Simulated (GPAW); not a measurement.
Planning a run of GPAW 26.7.0 on CsPbF3 (Pm-3m). The input:

```python
import json
import numpy as np
from gpaw.mpi import world
from gpaw import GPAW
from gpaw.spinorbit import soc_eigenstates

path = [[0.000000, 0.000000, 0.000000],
    [0.000000, 0.062500, 0.000000],
    [0.000000, 0.125000, 0.000000],
    [0.000000, 0.187500, 0.000000],
    [0.000000, 0.250000, 0.000000],
    [0.000000, 0.312500, 0.000000],
    [0.000000, 0.375000, 0.000000],
    [0.000000, 0.437500, 0.000000],
    [0.000000, 0.500000, 0.000000],
    [0.062500, 0.500000, 0.000000],
    [0.125000, 0.500000, 0.000000],
    [0.187500, 0.500000, 0.000000],
    [0.250000, 0.500000, 0.000000],
    [0.312500, 0.500000, 0.000000],
    [0.375000, 0.500000, 0.000000],
    [0.437500, 0.500000, 0.000000],
    [0.500000, 0.500000, 0.000000],
    [0.437500, 0.437500, 0.000000],
    [0.375000, 0.375000, 0.000000],
    [0.312500, 0.312500, 0.000000],
    [0.250000, 0.250000, 0.000000],
    [0.187500, 0.187500, 0.000000],
    [0.125000, 0.125000, 0.000000],
    [0.062500, 0.062500, 0.000000],
    [0.000000, 0.000000, 0.000000],
    [0.062500, 0.062500, 0.062500],
    [0.125000, 0.125000, 0.125000],
    [0.187500, 0.187500, 0.187500],
    [0.250000, 0.250000, 0.250000],
    [0.312500, 0.312500, 0.312500],
    [0.375000, 0.375000, 0.375000],
    [0.437500, 0.437500, 0.437500],
    [0.500000, 0.500000, 0.500000],
    [0.437500, 0.500000, 0.437500],
    [0.375000, 0.500000, 0.375000],
    [0.312500, 0.500000, 0.312500],
    [0.250000, 0.500000, 0.250000],
    [0.187500, 0.500000, 0.187500],
    [0.125000, 0.500000, 0.125000],
    [0.062500, 0.500000, 0.062500],
    [0.000000, 0.500000, 0.000000],
    [0.500000, 0.500000, 0.500000],
    [0.500000, 0.500000, 0.437500],
    [0.500000, 0.500000, 0.375000],
    [0.500000, 0.500000, 0.312500],
    [0.500000, 0.500000, 0.250000],
    [0.500000, 0.500000, 0.187500],
    [0.500000, 0.500000, 0.125000],
    [0.500000, 0.500000, 0.062500],
    [0.500000, 0.500000, 0.000000]]
calc = GPAW('gs.gpw').fixed_density(kpts=path,
    symmetry='off',
    nbands=32,
    convergence={'bands': 28},
    txt='bands.txt')
res = {}
kpts = calc.get_ibz_k_points()
res['kpts'] = kpts
res['eigenvalues'] = [calc.get_eigenvalues(kpt=k) for k in range(len(kpts))]
res['n_electrons'] = calc.get_number_of_electrons()
res['soc'] = soc_eigenstates(calc).eigenvalues()

if world.rank == 0:
    with open('result.json', 'w') as f:
        json.dump(res, f, default=lambda x: x.tolist())
```

```sh
mpirun -n 4 gpaw python run.py
```

Estimate wall time and host memory on 4 MPI ranks of Arm Neoverse V1, shared host.

It took 36 s; on shared hardware allow 18 s to 71 s. Peak host memory was 0.93 GiB.

[Paths, hosts, dates, memory and timing lines, banners, echoed tables and standing remarks are left out of the program output.]

[Logs are printed without paths, hosts, clocks, repeated set-up lines and the standing remarks that a program may print on its own settings, such as how far it seeks lower states.]

[Runs of the session that timed out or met a known fault of the program may be left out.]

[Hosts, paths, dates, database ids (printed as entryN), source tags and the programs' standing remarks are cut or masked in the printed files.]
